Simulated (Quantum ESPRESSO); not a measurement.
## GaP (F-43m): converging a phonon run

Wanted: convergence of the phonon frequencies of GaP (F-43m).

Program: Quantum ESPRESSO 7.5. Level of theory: DFT LDA, scalar-relativistic, plane waves, PseudoDojo norm-conserving pseudopotentials. Results are calculated unless marked as measured.

**What experiment says.**

“Temperature dependence of the optical phonon reflection band in GaP” (2021, arxiv:2105.06662) quotes from earlier work for GaP, zinc blende (literature value (Refs. 34, 36)): static dielectric constant (static dielectric constant (paper prints symbol eps_inf but compares …) 11.147 [Literature value printed with the symbol eps_inf, but compared with the static constant …]; Raman mode (TO at Gamma) 367.3 cm⁻¹ at 300 K; infrared mode (TO at Gamma) 366.3 ± 0.3 cm⁻¹ at 300 K.

## Step 1: The starting structure

It takes space group F-43m (No. 216, cubic). Conventional cell: a = 5.451 Å, b = 5.451 Å, c = 5.451 Å, α = 90.00°, β = 90.00°, γ = 90.00°. Nearest to Ga lie 4 P at 2.36 Å. Nearest to P lie 4 Ga at 2.36 Å. Farther neighbours are not listed.

Coordinates:

```cif
data_structure
_symmetry_space_group_name_H-M 'F-43m'
_symmetry_Int_Tables_number 216
_cell_length_a 5.4505
_cell_length_b 5.4505
_cell_length_c 5.4505
_cell_angle_alpha 90.000
_cell_angle_beta 90.000
_cell_angle_gamma 90.000
_cell_volume 161.92
loop_
_atom_site_label
_atom_site_type_symbol
_atom_site_symmetry_multiplicity
_atom_site_Wyckoff_symbol
_atom_site_fract_x
_atom_site_fract_y
_atom_site_fract_z
_atom_site_occupancy
Ga1 Ga 4 a 0.00000 0.00000 0.00000 1
P1 P 4 d 0.25000 0.25000 0.75000 1
```

## Step 2: A first look

A cheap run with smearing and empty bands tells whether the crystal has a gap, which decides between fixed occupations and smearing later on.

Input file probe.in:

```
&control
   calculation = 'scf'
   prefix = 'x'
   outdir = './tmp'
   pseudo_dir = './pseudo'
   tprnfor = .true.
   tstress = .true.
   verbosity = 'high'
/
&system
   ibrav = 2
   celldm(1) = 10.29995224
   nat = 2
   ntyp = 2
   ecutwfc = 80.0
   occupations = 'smearing'
   smearing = 'gaussian'
   degauss = 0.01
/
&electrons
   conv_thr = 1.0d-07
   mixing_beta = 0.7
   electron_maxstep = 100
/
ATOMIC_SPECIES
 Ga     69.7230  Ga.upf
 P      30.9738  P.upf
ATOMIC_POSITIONS crystal
 Ga     0.000000000   0.000000000   0.000000000
 P      0.250000000   0.250000000   0.250000000
K_POINTS automatic
 6 6 6 0 0 0
```

Command:

```console
> OMP_NUM_THREADS=1 mpirun -n 8 pw.x -nk 8 -in probe.in > probe.out
```

What it wrote:

```text
[banners, grids, parts of the stress and lines that vanish by symmetry left out]
Program PWSCF v.7.5
     bravais-lattice index     =            2
     lattice parameter (alat)  =      10.3000  a.u.
[...]
kinetic-energy cutoff     =      80.0000  Ry
     charge density cutoff     =     320.0000  Ry
     scf convergence threshold =      1.0E-07
[...]
Exchange-correlation= SLA  PW   NOGX NOGC
                           (   1   4   0   0   0   0   0)
[...]
24 Sym. Ops. (no inversion) found
[...]
(     0          1          0      )
                  (     0          0          1      )
[...]
(  0.0000000  1.0000000  0.0000000 )
                  (  0.0000000  0.0000000  1.0000000 )
[...]
(     1          0         -1      )
                  (     0          0         -1      )
[...]
(  0.0000000  1.0000000  0.0000000 )
[...]
(    -1          0          1      )
                  (    -1          0          0      )
[...]
(  0.0000000  0.0000000  1.0000000 )
                  (  0.0000000 -1.0000000  0.0000000 )
[...]
number of k points=    16  Gaussian smearing, width (Ry)=  0.0100
[...]
End of self-consistent calculation
[...]
the Fermi energy is     8.2342 ev
!    total energy              =    -166.69658618 Ry
[...]
convergence has been achieved in   6 iterations
[...]
atom    1 type  1   force =     0.00000000    0.00000000    0.00000000
     atom    2 type  2   force =     0.00000000    0.00000000    0.00000000
[...]
Total force =     0.000000     Total SCF correction =     0.000000
[...]
total   stress  (Ry/bohr**3)                   (kbar)     P=      -29.07
[...]
XML data file, charge density, pseudopotentials, collected wavefunctions

   JOB DONE.
```

The job ended after 4 s (8 MPI ranks of Intel Xeon at 2.70GHz, shared host).

This step gave:

* volume per atom: 20.24 Å³
* pressure: -2.907 GPa
* gap on the k-mesh: 1.498 eV

A gap of 1.5 eV opens on this mesh, so the crystal is taken as an insulator; the start stands at -2.9 GPa.

## Step 3: Relaxation

Frequencies change by per cents with a per cent of volume, so the structure is first brought to rest at this level of theory.

Input file relax.in:

```
&control
   calculation = 'vc-relax'
   prefix = 'x'
   outdir = './tmp'
   pseudo_dir = './pseudo'
   tprnfor = .true.
   tstress = .true.
   forc_conv_thr = 2.0d-05
   etot_conv_thr = 1.0d-07
   nstep = 40
/
&system
   ibrav = 2
   celldm(1) = 10.29995224
   nat = 2
   ntyp = 2
   ecutwfc = 80.0
   occupations = 'fixed'
   nbnd = 11
/
&electrons
   conv_thr = 1.0d-11
   mixing_beta = 0.7
   electron_maxstep = 100
/
&ions
/
&cell
   press_conv_thr = 0.2
/
ATOMIC_SPECIES
 Ga     69.7230  Ga.upf
 P      30.9738  P.upf
ATOMIC_POSITIONS crystal
 Ga     0.000000000   0.000000000   0.000000000
 P      0.250000000   0.250000000   0.250000000
K_POINTS automatic
 10 10 10 0 0 0
```

Command:

```console
> OMP_NUM_THREADS=1 mpirun -n 8 pw.x -nk 8 -in relax.in > relax.out
```

What it wrote:

```text
[banners, grids, parts of the stress and lines that vanish by symmetry left out]
[banner, memory and clock lines left out]
Program PWSCF v.7.5

[...]
kinetic-energy cutoff     =      80.0000  Ry
     charge density cutoff     =     320.0000  Ry
     scf convergence threshold =      1.0E-11
[...]
energy convergence thresh.=      1.0E-07
     force convergence thresh. =      2.0E-05
     press convergence thresh. =      2.0E-01
     Exchange-correlation= SLA  PW   NOGX NOGC
                           (   1   4   0   0   0   0   0)
[...]
24 Sym. Ops. (no inversion) found
[...]
number of k points=    47
[...]
End of self-consistent calculation
[...]
highest occupied, lowest unoccupied level (ev):     7.3584    8.8206
!    total energy              =    -166.69789171 Ry
[...]
convergence has been achieved in  10 iterations
[...]
atom    1 type  1   force =    -0.00000000   -0.00000000   -0.00000000
     atom    2 type  2   force =    -0.00000000   -0.00000000   -0.00000000
     Total force =     0.000000     Total SCF correction =     0.000000
[...]
total   stress  (Ry/bohr**3)                   (kbar)     P=      -29.30
[...]
number of bfgs steps    =   0
[...]
CELL_PARAMETERS (alat= 10.29995224)
[...]
ATOMIC_POSITIONS (crystal)
Ga               0.0000000000       -0.0000000000        0.0000000000
P                0.2500000000        0.2500000000        0.2500000000
[...]
New effective cutoffs (rho, wfc):  322.86   80.79
[...]
End of self-consistent calculation
[...]
highest occupied, lowest unoccupied level (ev):     7.5560    8.9949
!    total energy              =    -166.69853726 Ry
[...]
convergence has been achieved in   7 iterations
[...]
atom    1 type  1   force =    -0.00000000   -0.00000000    0.00000000
     atom    2 type  2   force =     0.00000000    0.00000000    0.00000000
     Total force =     0.000000     Total SCF correction =     0.000000
[...]
total   stress  (Ry/bohr**3)                   (kbar)     P=      -17.31
[...]
number of bfgs steps    =   1
[...]
CELL_PARAMETERS (alat= 10.29995224)
[...]
ATOMIC_POSITIONS (crystal)
Ga               0.0000000000       -0.0000000000       -0.0000000000
P                0.2500000000        0.2500000000        0.2500000000
[...]
New effective cutoffs (rho, wfc):  327.46   81.95
[...]
End of self-consistent calculation
[...]
highest occupied, lowest unoccupied level (ev):     7.8414    9.2453
!    total energy              =    -166.69885540 Ry
[...]
convergence has been achieved in   9 iterations
[...]
atom    1 type  1   force =    -0.00000000    0.00000000    0.00000000
     atom    2 type  2   force =    -0.00000000   -0.00000000    0.00000000
     Total force =     0.000000     Total SCF correction =     0.000000
[...]
total   stress  (Ry/bohr**3)                   (kbar)     P=        1.09
[...]
number of bfgs steps    =   2
[...]
CELL_PARAMETERS (alat= 10.29995224)
[...]
ATOMIC_POSITIONS (crystal)
[...]
New effective cutoffs (rho, wfc):  327.19   81.88
[...]
End of self-consistent calculation
[...]
highest occupied, lowest unoccupied level (ev):     7.8245    9.2305
!    total energy              =    -166.69885657 Ry
[...]
convergence has been achieved in   7 iterations
[...]
atom    1 type  1   force =    -0.00000000    0.00000000   -0.00000000
     atom    2 type  2   force =    -0.00000000   -0.00000000   -0.00000000
     Total force =     0.000000     Total SCF correction =     0.000000
[...]
total   stress  (Ry/bohr**3)                   (kbar)     P=       -0.04
[...]
number of bfgs steps    =   3
[...]
small trust_radius: resetting bfgs history
[...]
CELL_PARAMETERS (alat= 10.29995224)
[...]
ATOMIC_POSITIONS (crystal)
[...]
New effective cutoffs (rho, wfc):  327.20   81.88
[...]
End of self-consistent calculation
[...]
highest occupied, lowest unoccupied level (ev):     7.8248    9.2308
!    total energy              =    -166.69885657 Ry
[...]
convergence has been achieved in   4 iterations
[...]
atom    1 type  1   force =     0.00000000    0.00000000    0.00000000
     atom    2 type  2   force =     0.00000000    0.00000000    0.00000000
     Total force =     0.000000     Total SCF correction =     0.000000
[...]
total   stress  (Ry/bohr**3)                   (kbar)     P=       -0.02
[...]
bfgs converged in   5 scf cycles and   4 bfgs steps
[...]
End of BFGS Geometry Optimization
     Final enthalpy           =    -166.6988565691 Ry
     File ./tmp/x.bfgs deleted, as requested
[...]
CELL_PARAMETERS (alat= 10.29995224)
[...]
ATOMIC_POSITIONS (crystal)
Ga               0.0000000000       -0.0000000000        0.0000000000
P                0.2500000000        0.2500000000        0.2500000000
[...]
Final scf calculation at the relaxed structure.
[...]
kinetic-energy cutoff     =      80.0000  Ry
     charge density cutoff     =     320.0000  Ry
     scf convergence threshold =      1.0E-13
[...]
press convergence thresh. =      2.0E-01
     Exchange-correlation= SLA  PW   NOGX NOGC
                           (   1   4   0   0   0   0   0)
[...]
24 Sym. Ops. (no inversion) found
[...]
number of k points=    47
[...]
End of self-consistent calculation
[...]
highest occupied, lowest unoccupied level (ev):     7.8248    9.2308
!    total energy              =    -166.69884460 Ry
[...]
convergence has been achieved in  12 iterations
[...]
atom    1 type  1   force =     0.00000000    0.00000000    0.00000000
     atom    2 type  2   force =    -0.00000000   -0.00000000   -0.00000000
     Total force =     0.000000     Total SCF correction =     0.000000
[...]
total   stress  (Ry/bohr**3)                   (kbar)     P=       -0.20
[...]
XML data file, charge density, pseudopotentials, collected wavefunctions
```

It took 46 s on 8 MPI ranks.

Relaxation path:

```csv
step,energy less that of the first step (eV),largest force (eV/Å),pressure (GPa),volume (Å³)
1,0.0000,0.0000,-2.93,40.48
2,-0.0088,0.0000,-1.73,39.88
3,-0.0131,0.0000,0.11,39.04
4,-0.0131,0.0000,0.00,39.09
5,-0.0131,0.0000,0.00,39.09
6,-0.0130,0.0000,-0.02,39.09
```

```csv
"conventional cell, symmetrised",before,after,change
a (Å),5.451,5.387,-1.2 %
b (Å),5.451,5.387,-1.2 %
c (Å),5.451,5.387,-1.2 %
volume (Å³/atom),20.24,19.54,-3.4 %
```

The relaxed structure:

```
Ga P
1.0
    -2.69367    0.00000    2.69367
     0.00000    2.69367    2.69367
    -2.69367    2.69367    0.00000
Ga P
1 1
Direct
  0.00000 0.00000 0.00000
  0.25000 0.25000 0.25000
```

The last row of the table of steps is pw.x's closing run on a basis chosen anew for the final cell, so its energy can jump.

Read from the output:

- volume per atom: 19.54 Å³
- pressure: -0.02 GPa
- gap on the k-mesh: 1.406 eV

The volume changes by -3.4 % from the cell with which this run began.

## Step 4: Ground state

The response is built on this ground state, so it is converged far tighter than an energy would need. With a gap, occupations are fixed, which also allows the response to an electric field.

Input file scf.in:

```
&control
   calculation = 'scf'
   prefix = 'x'
   outdir = './tmp'
   pseudo_dir = './pseudo'
   tprnfor = .true.
   tstress = .true.
/
&system
   ibrav = 2
   celldm(1) = 10.18058646
   nat = 2
   ntyp = 2
   ecutwfc = 80.0
   occupations = 'fixed'
   nbnd = 11
/
&electrons
   conv_thr = 1.0d-12
   mixing_beta = 0.7
   electron_maxstep = 100
/
ATOMIC_SPECIES
 Ga     69.7230  Ga.upf
 P      30.9738  P.upf
ATOMIC_POSITIONS crystal
 Ga     0.000000000   0.000000000   0.000000000
 P      0.250000000   0.250000000   0.250000000
K_POINTS automatic
 12 12 12 0 0 0
```

Command:

```console
> OMP_NUM_THREADS=1 mpirun -n 8 pw.x -nk 8 -in scf.in > scf.out
```

What it wrote:

```text
[banners, grids, parts of the stress and lines that vanish by symmetry left out]
[banner, memory and clock lines left out]
Program PWSCF v.7.5

[...]
kinetic-energy cutoff     =      80.0000  Ry
     charge density cutoff     =     320.0000  Ry
     scf convergence threshold =      1.0E-12
[...]
Exchange-correlation= SLA  PW   NOGX NOGC
                           (   1   4   0   0   0   0   0)
[...]
24 Sym. Ops. (no inversion) found
[...]
number of k points=    72
[...]
End of self-consistent calculation
[...]
highest occupied, lowest unoccupied level (ev):     7.8245    9.2173
!    total energy              =    -166.69887523 Ry
[...]
convergence has been achieved in   9 iterations
[...]
atom    1 type  1   force =    -0.00000000   -0.00000000   -0.00000000
     atom    2 type  2   force =     0.00000000    0.00000000    0.00000000
     Total force =     0.000000     Total SCF correction =     0.000000
[...]
total   stress  (Ry/bohr**3)                   (kbar)     P=       -0.19
[...]
XML data file, charge density, pseudopotentials, collected wavefunctions
```

The job ended after 13 s (8 MPI ranks).

Numbers from this step:

- pressure: -0.019 GPa
- gap on the k-mesh: 1.393 eV

The cell stands at -0.019 GPa, close enough for phonons.

[end of part 1 of 7]

[Host names and launcher messages were left out of these logs when they were recorded.]

[Logs are printed without paths, hosts, clocks, repeated set-up lines and the standing remarks that a program may print on its own settings, such as how far it seeks lower states.]

[Hosts, paths, dates, database ids (printed as entryN), source tags and the programs' standing remarks are cut or masked in the printed files.]
